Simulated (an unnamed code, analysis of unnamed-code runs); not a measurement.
# V_Ga in monolayer GaS: energy, spin and levels

We look for the structure, spin, formation energy and gap states of neutral V_Ga in monolayer GaS. Model: a cell of 64 host atoms with 1 Ga taken out.

Method: plane-wave PAW DFT, PBEsol; supercells relaxed in a periodic cell with vacuum, the primitive cell and the final single points with the Coulomb interaction cut along the normal, in the unnamed code.

## Step 1: The starting structure

The cell holds 63 atoms: 31 Ga and 32 S. Cell: a = 14.303 Å, b = 14.303 Å, c = 36.000 Å, α = 90.0°, β = 90.0°, γ = 120.0°. It derives from GaS (GaS monolayer (from R-3m)), repeated 4×4×1. Vacuum lies along c. Nearest the centre at fractional (0.417, 0.583, 0.466): S42 at 2.33 Å, S46 at 2.33 Å, S26 at 2.33 Å, Ga25 at 2.43 Å, Ga21 at 3.58 Å, Ga40 at 3.58 Å, Ga5 at 3.58 Å, Ga44 at 3.58 Å.

As a file:

```xyz
63
Lattice="14.3033 0.0000 0.0000 -7.1517 12.3871 0.0000 0.0000 0.0000 36.0000" Properties=species:S:1:pos:R:3
Ga    1.7879    1.0323   16.7840
Ga    1.7879    1.0323   19.2160
S     0.0000    0.0000   15.7002
S     0.0000    2.0645   20.2998
Ga    0.0000    4.1290   16.7840
Ga    0.0000    4.1290   19.2160
S    -1.7879    3.0968   15.7002
S    -1.7879    5.1613   20.2998
Ga   -1.7879    7.2258   16.7840
Ga   -1.7879    7.2258   19.2160
S    -3.5758    6.1935   15.7002
S    -3.5758    8.2580   20.2998
Ga   -3.5758   10.3225   16.7840
Ga   -3.5758   10.3225   19.2160
S    -5.3637    9.2903   15.7002
S    -5.3637   11.3548   20.2998
Ga    5.3638    1.0323   16.7840
Ga    5.3638    1.0323   19.2160
S     3.5758    0.0000   15.7002
S     3.5758    2.0645   20.2998
Ga    3.5758    4.1290   16.7840
Ga    3.5758    4.1290   19.2160
S     1.7879    3.0968   15.7002
S     1.7879    5.1613   20.2998
Ga    1.7879    7.2258   19.2160
S     0.0000    6.1935   15.7002
S     0.0000    8.2580   20.2998
Ga    0.0000   10.3225   16.7840
Ga    0.0000   10.3225   19.2160
S    -1.7879    9.2903   15.7002
S    -1.7879   11.3548   20.2998
Ga    8.9396    1.0323   16.7840
Ga    8.9396    1.0323   19.2160
S     7.1517    0.0000   15.7002
S     7.1517    2.0645   20.2998
Ga    7.1517    4.1290   16.7840
Ga    7.1517    4.1290   19.2160
S     5.3638    3.0968   15.7002
S     5.3638    5.1613   20.2998
Ga    5.3638    7.2258   16.7840
Ga    5.3638    7.2258   19.2160
S     3.5758    6.1935   15.7002
S     3.5758    8.2580   20.2998
Ga    3.5758   10.3225   16.7840
Ga    3.5758   10.3225   19.2160
S     1.7879    9.2903   15.7002
S     1.7879   11.3548   20.2998
Ga   12.5154    1.0323   16.7840
Ga   12.5154    1.0323   19.2160
S    10.7275    0.0000   15.7002
S    10.7275    2.0645   20.2998
Ga   10.7275    4.1290   16.7840
Ga   10.7275    4.1290   19.2160
S     8.9396    3.0968   15.7002
S     8.9396    5.1613   20.2998
Ga    8.9396    7.2258   16.7840
Ga    8.9396    7.2258   19.2160
S     7.1517    6.1935   15.7002
S     7.1517    8.2580   20.2998
Ga    7.1517   10.3225   16.7840
Ga    7.1517   10.3225   19.2160
S     5.3638    9.2903   15.7002
S     5.3638   11.3548   20.2998
```

The cell's shortest repeat is 14.3 Å.

## Step 2: The perfect sheet

One layer is cut from the bulk crystal and relaxed, atoms and in-plane cell, with the Coulomb interaction cut along the normal so that the layer doesn't feel its images.

The input, cell/input.yaml:

```yaml
crystal:
  lattice:
    - [3.603649, 0.0, 0.0]
    - [-1.801824, 3.120851, 0.0]
    - [0.0, 0.0, 28.567396]
  atoms:
    - { symbol: Ga, position: [0.6666667, 0.3333333, 0.4573587] }
    - { symbol: Ga, position: [0.6666667, 0.3333333, 0.5426413] }
    - { symbol: S, position: [0.0, 0.0, 0.4200593] }
    - { symbol: S, position: [0.3333333, 0.6666667, 0.5799407] }
  periodic: [true, true, false]
basis:
  ecutwfc: 420
  xc_grid: 2
hamiltonian:
  xc: pbesol
  pseudopotentials: { kind: paw, paw: { folder: soft_1 }, xc_functional: pbe }
kpoints:
  mp_grid: { grid: [11, 11, 1] }
scf:
  occupations: { method: fermi_dirac, width: 0.02 }
  max_iter: 100
relax:
  f_tol: 0.005
  max_steps: 60
  cell: {}
output:
  forces: true
checkpoint:
  write: "../cell.run"
  compress: false
  write_wavefunctions: false
  write_every: 100000
```

Launch:

```bash
$ dft run input.yaml --threads 32 --pin off --max-ram 84787MiB --backend cuda --events-out ev --progress --plain --runs-dir out --max-vram 78GiB
```

Numbers of over 12 decimals in the logs are rounded to 6 here.

Log:

```text
Warning: crystal.periodic: the lattice vector that does not repeat stood 0.000° off the slab's normal, 28.567 Å along it as the deck builds it. The run solves the slab on a vector along the normal, 32 [...]
crystal.periodic: the lattice vector that does not repeat stood 0.000° off the slab's normal, 28.567 Å along it as the deck builds it. The run solves the slab on a vector along the normal, 32.935 Å lo [...]
Engine: dft, aarch64-unknown-linux-gnu
[...]
Pseudopotential: Ga, paw, valence charge 13, recommended cutoff 420 eV (normal), soft_1/Ga.paw
Pseudopotential: S, paw, valence charge 6, recommended cutoff 420 eV (normal), soft_1/S.paw
Functional definition: PBEsol
[...]
Crystal: 4 atoms, lattice volume = 370.400 Å³
Basis set: ecut = 420 eV, 7155 PW (Γ), exchange–correlation on 50×50×450 points (8 copies of the dense FFT grid, shifted against one another)
Bands: 23, of which v1, the nominal top of the filled ones, is band 19 counted from 1 (18 counted from 0)
[...]
Space group: P-3m1 (ITA 164), of the structure as read, at distance tolerance 7.2e-5 Å
k-points: 16 of 121
[...]
basis re-selected at this cell: Δ(F+E_penalty+E_count) = +2.240e-4 eV, ΔP = +0.000 N/m vs the last step (what re-selecting the basis moved, of the pressure what is left beyond the Pulay correction tha [...]
SCF converged after 8 iterations
Free energy (F): -9258.792152 eV
[...]
Fermi energy:    -4.950453 eV
--- Per-component energies (eV) ---
[...]
--- Forces (eV/Å), atoms counted from 1 ---
[...]
--- 2D stress c σ (N/m, compression-positive) ---
[...]
P = ½ c Tr σ = -0.0006 N/m
--- Band table (eV; the first three rows and the last of 16) ---
[...]
--- Relaxed structure (4 steps of the walk, 4 accepted, 1 SCFs on fresh bases) ---
[...]
```

Run time: 3.6 s. Hardware: 1 × NVIDIA GB200 with 32 threads of Arm Neoverse V2, shared host; peak memory 1.1 GiB; 12 s of CPU time.

The in-plane vectors went from 3.604 and 3.604 Å, as in the bulk, to 3.576 and 3.576 Å; the layer is 4.60 Å thick between its outer atoms.

## Step 3: Does the sheet stay flat and symmetric?

The defect-free supercell is relaxed from atoms displaced by 0.08 Å at random. A buckling or a charge-density wave of the sheet itself would otherwise be counted to the defect.

The input, pristine.relax/input.yaml:

```yaml
crystal:
  lattice:
    - [14.3033331504, -1.1458e-06, 0.0]
    - [-7.1516655829, 12.3870504399, 0.0]
    - [0.0, 0.0, 17.0]
  atoms:
    - { symbol: Ga, position: [0.1666666667, 0.0833333333, 0.4284729991] }
    - { symbol: Ga, position: [0.1666666667, 0.0833333333, 0.5715270009] }
    - { symbol: S, position: [0.0, 0.0, 0.3647166333] }
    - { symbol: S, position: [0.0833333333, 0.1666666667, 0.6352833667] }
[... 54 atom lines left out ...]
    - { symbol: S, position: [0.75, 0.5, 0.3647166333] }
    - { symbol: S, position: [0.8333333333, 0.6666666667, 0.6352833667] }
    - { symbol: Ga, position: [0.9166666667, 0.8333333333, 0.4284729991] }
    - { symbol: Ga, position: [0.9166666667, 0.8333333333, 0.5715270009] }
    - { symbol: S, position: [0.75, 0.75, 0.3647166333] }
    - { symbol: S, position: [0.8333333333, 0.9166666667, 0.6352833667] }
basis:
  ecutwfc: 420
  xc_grid: 2
hamiltonian:
  xc: pbesol
  pseudopotentials: { kind: paw, paw: { folder: soft_1 }, xc_functional: pbe }
kpoints:
  mp_grid: { grid: [2, 2, 1] }
scf:
  occupations: { method: fermi_dirac, width: 0.01 }
  max_iter: 100
output:
  forces: true
relax:
  f_tol: 0.015
  max_steps: 100
  random_displacement: { amplitude: 0.08, seed: 4037 }
```

Log:

```text
[...]
Crystal: 64 atoms, lattice volume = 3011.994 Å³
Basis set: ecut = 420 eV, 58827 PW (Γ), exchange–correlation on 192×192×240 points (8 copies of the dense FFT grid, shifted against one another)
Bands: 368, of which v1, the nominal top of the filled ones, is band 304 counted from 1 (303 counted from 0)
[...]
k-points: 4
[...]
relax step   1: F+E_penalty+E_count = -148138.80953795 eV  Δ(F+E_penalty+E_count) = +0.000e0 eV  max|allowed force component| = 2.080e0 eV/Å  Δτ_max = 0.0000 Å  (10 SCF iters, dr2 threshold 5.63e-6 eV [...]
[...]
SCF iter   2: F=—  HF=-148140.374886 eV  |F-HF|=—  |Δ(HF+E_count)|=   1.01e-1  Δρ=2.64e-3  dr2=8.90e-2  ethr=8.08e-5  ⟨swp⟩=3.0  Hψ=1739  notcnv=0  defer=231
[...]
SCF iter   6: F=-148140.362681 eV  HF=-148140.362686 eV  |F-HF|=4.86e-6  |Δ(HF+E_count)|=   4.41e-5  Δρ=3.19e-5  dr2=2.73e-5  ethr=1.64e-8  ⟨swp⟩=3.0  Hψ=5485  notcnv=0
SCF 2 converged in 6 iterations: F = -148140.362681 eV  dr2 = 2.73e-5
[...]
SCF 4 converged in 4 iterations: F = -148140.660110 eV  dr2 = 3.08e-8
relax step   4: F+E_penalty+E_count = -148140.66010974 eV  Δ(F+E_penalty+E_count) = -1.039e-6 eV  max|allowed force component| = 1.452e-2 eV/Å  Δτ_max = 0.0000 Å  (4 SCF iters, accepted)
SCF converged after 4 iterations
[...]
```

Run time: 5.8 s. Hardware: 1 × NVIDIA GB200 with 32 threads; peak memory 1.5 GiB.

At a 2×2×1 Γ-centred mesh the symmetric supercell lies within 1 meV an atom of the primitive cell's dense mesh.

It returns to the energy of the symmetric cell, so the symmetric sheet is kept as the host.

## Step 4: Band edges against the vacuum level

With the interaction cut along the normal, the potential far from the sheet is the zero of energy, so band edges and defect states of different cells share one scale, as long as a cell has no dipole along the normal.

The input, host/input.yaml:

```yaml
crystal:
  lattice:
    - [3.5758332876, -2.864e-07, 0.0]
    - [-1.7879163957, 3.09676261, 0.0]
    - [0.0, 0.0, 36.0]
  atoms:
    - { symbol: Ga, position: [0.6666666667, 0.3333333333, 0.4662233607] }
    - { symbol: Ga, position: [0.6666666667, 0.3333333333, 0.5337766393] }
    - { symbol: S, position: [0.0, 0.0, 0.4361161879] }
    - { symbol: S, position: [0.3333333333, 0.6666666667, 0.5638838121] }
  periodic: [true, true, false]
basis:
  ecutwfc: 420
  xc_grid: 2
hamiltonian:
  xc: pbesol
  pseudopotentials: { kind: paw, paw: { folder: soft_1 }, xc_functional: pbe }
kpoints:
  mp_grid: { grid: [8, 8, 1] }
  band_path: { path: [VBM, CBM], npoints: 1 }
scf:
  occupations: { method: fixed }
  max_iter: 100
output:
  forces: true
  eigenvalues: true
  write_potential: true
  volumetric_format: npy
```

Log:

```text
[...]
Crystal: 4 atoms, lattice volume = 398.646 Å³
Basis set: ecut = 420 eV, 7675 PW (Γ), exchange–correlation on 48×48×486 points (8 copies of the dense FFT grid, shifted against one another)
Bands: 23, of which v1, the nominal top of the filled ones, is band 19 counted from 1 (18 counted from 0)
[...]
k-points: 10 of 64
[...]
SCF iter   9: F=—  HF=-9258.791275 eV  |F-HF|=—  |Δ(HF+E_count)|=   2.14e-4  Δρ=1.19e-5  dr2=9.27e-7  ethr=8.07e-8  ⟨swp⟩=2.8  Hψ=458  notcnv=0  defer=18
SCF iter  10: F=-9258.791275 eV  HF=-9258.791275 eV  |F-HF|=1.18e-8  |Δ(HF+E_count)|=   2.32e-7  Δρ=1.31e-6  dr2=6.77e-9  ethr=2.63e-10  ⟨swp⟩=22.8  Hψ=3326  notcnv=0
SCF 1 converged in 10 iterations: F = -9258.791275 eV  dr2 = 6.77e-9
[...]
WARN: The output density's exchange-correlation potential varies sharply where the density is thin. Do not read a vacuum level from v_tot or v_xc, or from such a field of the output density. On a cell [...]
SCF converged after 10 iterations
Free energy (F): -9258.791275 eV
[...]
Fermi energy:    -6.247925 eV
[...]
--- Forces (eV/Å), atoms counted from 1 ---
[...]
--- Band table (eV; the first three rows and the last of 10) ---
[...]
```

It took 2.8 s on 1 × NVIDIA GB200 with 32 threads; peak memory 1.4 GiB; 7.6 s of CPU time.

The band edges were searched for over the zone, on the density of this mesh. The valence top lies 6.23 eV and the conduction bottom 3.72 eV below the vacuum level: a gap of 2.52 eV.

## Step 5: Relaxing the neutral defect

Atoms start from random displacements, so no symmetry is imposed. The relaxation runs in a plain periodic cell, 19 Å high against 36 Å with the cut-off, with 14 Å between the perfect sheet and its image; that is cheaper, but a defect with a dipole feels the field of its images there. The electron count is odd, and the moment is held at 1 μB.

The input, q0_M1.relax_smeared/input.yaml:

```yaml
crystal:
  lattice:
    - [14.30333315, -1.15e-06, 0.0]
    - [-7.15166558, 12.38705044, 0.0]
    - [0.0, 0.0, 19.0]
  atoms:
    - { symbol: Ga, position: [0.16666667, 0.08333333, 0.43600216] }
    - { symbol: Ga, position: [0.16666667, 0.08333333, 0.56399784] }
    - { symbol: S, position: [0.0, 0.0, 0.37895699] }
    - { symbol: S, position: [0.08333333, 0.16666667, 0.62104301] }
    - { symbol: Ga, position: [0.16666667, 0.33333333, 0.43600216] }
    - { symbol: Ga, position: [0.16666667, 0.33333333, 0.56399784] }
    - { symbol: S, position: [0.0, 0.25, 0.37895699] }
    - { symbol: S, position: [0.08333333, 0.41666667, 0.62104301] }
    - { symbol: Ga, position: [0.16666667, 0.58333333, 0.43600216] }
    - { symbol: Ga, position: [0.16666667, 0.58333333, 0.56399784] }
    - { symbol: S, position: [0.0, 0.5, 0.37895699] }
    - { symbol: S, position: [0.08333333, 0.66666667, 0.62104301] }
    - { symbol: Ga, position: [0.16666667, 0.83333333, 0.43600216] }
    - { symbol: Ga, position: [0.16666667, 0.83333333, 0.56399784] }
    - { symbol: S, position: [0.0, 0.75, 0.37895699] }
    - { symbol: S, position: [0.08333333, 0.91666667, 0.62104301] }
    - { symbol: Ga, position: [0.41666667, 0.08333333, 0.43600216] }
    - { symbol: Ga, position: [0.41666667, 0.08333333, 0.56399784] }
    - { symbol: S, position: [0.25, 0.0, 0.37895699] }
    - { symbol: S, position: [0.33333333, 0.16666667, 0.62104301] }
    - { symbol: Ga, position: [0.41666667, 0.33333333, 0.43600216] }
    - { symbol: Ga, position: [0.41666667, 0.33333333, 0.56399784] }
    - { symbol: S, position: [0.25, 0.25, 0.37895699] }
    - { symbol: S, position: [0.33333333, 0.41666667, 0.62104301] }
    - { symbol: Ga, position: [0.41666667, 0.58333333, 0.56399784] }
    - { symbol: S, position: [0.25, 0.5, 0.37895699] }
    - { symbol: S, position: [0.33333333, 0.66666667, 0.62104301] }
    - { symbol: Ga, position: [0.41666667, 0.83333333, 0.43600216] }
    - { symbol: Ga, position: [0.41666667, 0.83333333, 0.56399784] }
    - { symbol: S, position: [0.25, 0.75, 0.37895699] }
    - { symbol: S, position: [0.33333333, 0.91666667, 0.62104301] }
    - { symbol: Ga, position: [0.66666667, 0.08333333, 0.43600216] }
    - { symbol: Ga, position: [0.66666667, 0.08333333, 0.56399784] }
    - { symbol: S, position: [0.5, 0.0, 0.37895699] }
    - { symbol: S, position: [0.58333333, 0.16666667, 0.62104301] }
    - { symbol: Ga, position: [0.66666667, 0.33333333, 0.43600216] }
    - { symbol: Ga, position: [0.66666667, 0.33333333, 0.56399784] }
    - { symbol: S, position: [0.5, 0.25, 0.37895699] }
    - { symbol: S, position: [0.58333333, 0.41666667, 0.62104301] }
    - { symbol: Ga, position: [0.66666667, 0.58333333, 0.43600216] }
    - { symbol: Ga, position: [0.66666667, 0.58333333, 0.56399784] }
    - { symbol: S, position: [0.5, 0.5, 0.37895699] }
    - { symbol: S, position: [0.58333333, 0.66666667, 0.62104301] }
    - { symbol: Ga, position: [0.66666667, 0.83333333, 0.43600216] }
    - { symbol: Ga, position: [0.66666667, 0.83333333, 0.56399784] }
    - { symbol: S, position: [0.5, 0.75, 0.37895699] }
    - { symbol: S, position: [0.58333333, 0.91666667, 0.62104301] }
    - { symbol: Ga, position: [0.91666667, 0.08333333, 0.43600216] }
    - { symbol: Ga, position: [0.91666667, 0.08333333, 0.56399784] }
    - { symbol: S, position: [0.75, 0.0, 0.37895699] }
    - { symbol: S, position: [0.83333333, 0.16666667, 0.62104301] }
    - { symbol: Ga, position: [0.91666667, 0.33333333, 0.43600216] }
    - { symbol: Ga, position: [0.91666667, 0.33333333, 0.56399784] }
    - { symbol: S, position: [0.75, 0.25, 0.37895699] }
    - { symbol: S, position: [0.83333333, 0.41666667, 0.62104301] }
    - { symbol: Ga, position: [0.91666667, 0.58333333, 0.43600216] }
    - { symbol: Ga, position: [0.91666667, 0.58333333, 0.56399784] }
    - { symbol: S, position: [0.75, 0.5, 0.37895699] }
    - { symbol: S, position: [0.83333333, 0.66666667, 0.62104301] }
    - { symbol: Ga, position: [0.91666667, 0.83333333, 0.43600216] }
    - { symbol: Ga, position: [0.91666667, 0.83333333, 0.56399784] }
    - { symbol: S, position: [0.75, 0.75, 0.37895699] }
    - { symbol: S, position: [0.83333333, 0.91666667, 0.62104301] }
basis:
  ecutwfc: 420
  xc_grid: 2
hamiltonian:
  xc: pbesol
  pseudopotentials: { kind: paw, paw: { folder: soft_1 }, xc_functional: pbe }
kpoints:
  mp_grid: { grid: [2, 2, 1] }
magnetization:
  spin_polarized: true
  initial_magnetization: 1
  spin_locking: { lock_magnetization: hard }
scf:
  occupations: { method: fermi_dirac, width: 0.01 }
  max_iter: 100
output:
  forces: true
relax:
  f_tol: 0.03
  max_steps: 80
  random_displacement: { amplitude: 0.08, seed: 3987 }
```

Log:

```text
[... repeated set-up lines and file paths are left out, and long positions are rounded to six places ...]
[...]
Crystal: 63 atoms, lattice volume = 3366.346 Å³
Basis set: ecut = 420 eV, 65745 PW (Γ), exchange–correlation on 192×192×256 points (8 copies of the dense FFT grid, shifted against one another)
Bands: 361, of which v1, the nominal top of the filled ones, is band 298 counted from 1 (297 counted from 0)
[...]
k-points: 4
[...]
relax step   1: F+E_penalty+E_count = -144391.20161834 eV  Δ(F+E_penalty+E_count) = +0.000e0 eV  max|allowed force component| = 1.608e0 eV/Å  Δτ_max = 0.0000 Å  (18 SCF iters, dr2 threshold 2.25e-5 eV [...]
[...]
relax step   9: F+E_penalty+E_count = -144394.87069705 eV  Δ(F+E_penalty+E_count) = -5.427e-2 eV  max|allowed force component| = 2.756e-2 eV/Å  Δτ_max = 0.2000 Å  (7 SCF iters, dr2 threshold 4.24e-5 e [...]
relax step  10: F+E_penalty+E_count = -144394.87070299 eV  Δ(F+E_penalty+E_count) = -5.940e-6 eV  max|allowed force component| = 2.823e-2 eV/Å  Δτ_max = 0.0000 Å  (6 SCF iters, accepted)
[...]
relax step  13: F+E_penalty+E_count = -144394.87258865 eV  Δ(F+E_penalty+E_count) = -1.846e-7 eV  max|allowed force component| = 8.171e-3 eV/Å  Δτ_max = 0.0000 Å  (4 SCF iters, accepted)
[...]
```

Wall time 44 s (1 × NVIDIA GB200 with 32 threads); peak memory 2.1 GiB.

In the next tables energies count from the displaced start, and moves from the positions in the input.

Step by step:

```
step  energy less that of the first step (eV)  largest force component (eV/Å)
   1                                   0.0000                          1.6081
   2                                  -2.1176                          0.7934
   3                                  -2.7681                          0.2715
   4                                  -2.9661                          0.6569
   5                                  -3.1641                          0.8220
   6                                  -3.3514                          0.7876
   7                                  -3.5101                          0.4743
   8                                  -3.6148                          0.3420
   9                                  -3.6691                          0.0276
  10                                  -3.6691                          0.0282
  11                                  -3.6694                          0.0477
  12                                  -3.6710                          0.0082
  13                                  -3.6710                          0.0082
```

The atoms that moved most (Å, from the sites as typed, ahead of the random displacement, the mean shift of all atoms taken out):

```
atom      dx      dy      dz  length
Ga25   0.000  -0.001  -1.198   1.198
 S26   0.184   0.109   0.579   0.617
 S46  -0.003  -0.215   0.578   0.617
 S42  -0.186   0.107   0.575   0.614
 S43  -0.185  -0.109  -0.542   0.583
 S24   0.003   0.214  -0.542   0.583
 S27   0.187  -0.108  -0.538   0.580
 S20  -0.001  -0.017   0.078   0.080
```

The atoms nearest to the centre after the run:

| atom | distance (Å) |
| --- | --- |
| Ga25 | 1.231 |
| S42 | 1.918 |
| S46 | 1.918 |
| S26 | 1.921 |
| S43 | 3.498 |
| S24 | 3.500 |
| S27 | 3.503 |
| Ga44 | 3.640 |
| Ga5 | 3.643 |
| Ga40 | 3.643 |
| Ga21 | 3.644 |
| Ga28 | 3.648 |
| Ga9 | 3.650 |

[end of part 1 of 2]

[Logs are printed without paths, hosts, clocks, repeated set-up lines and the standing remarks that a program may print on its own settings, such as how far it seeks lower states.]

[Hosts, paths, dates, database ids (printed as entryN), source tags and the programs' standing remarks are cut or masked in the printed files.]

[Maps of the electrostatic potential energy from the unnamed code leave out the sawtooth potential of an applied field or a dipole correction, so their vacuum need not be flat.]
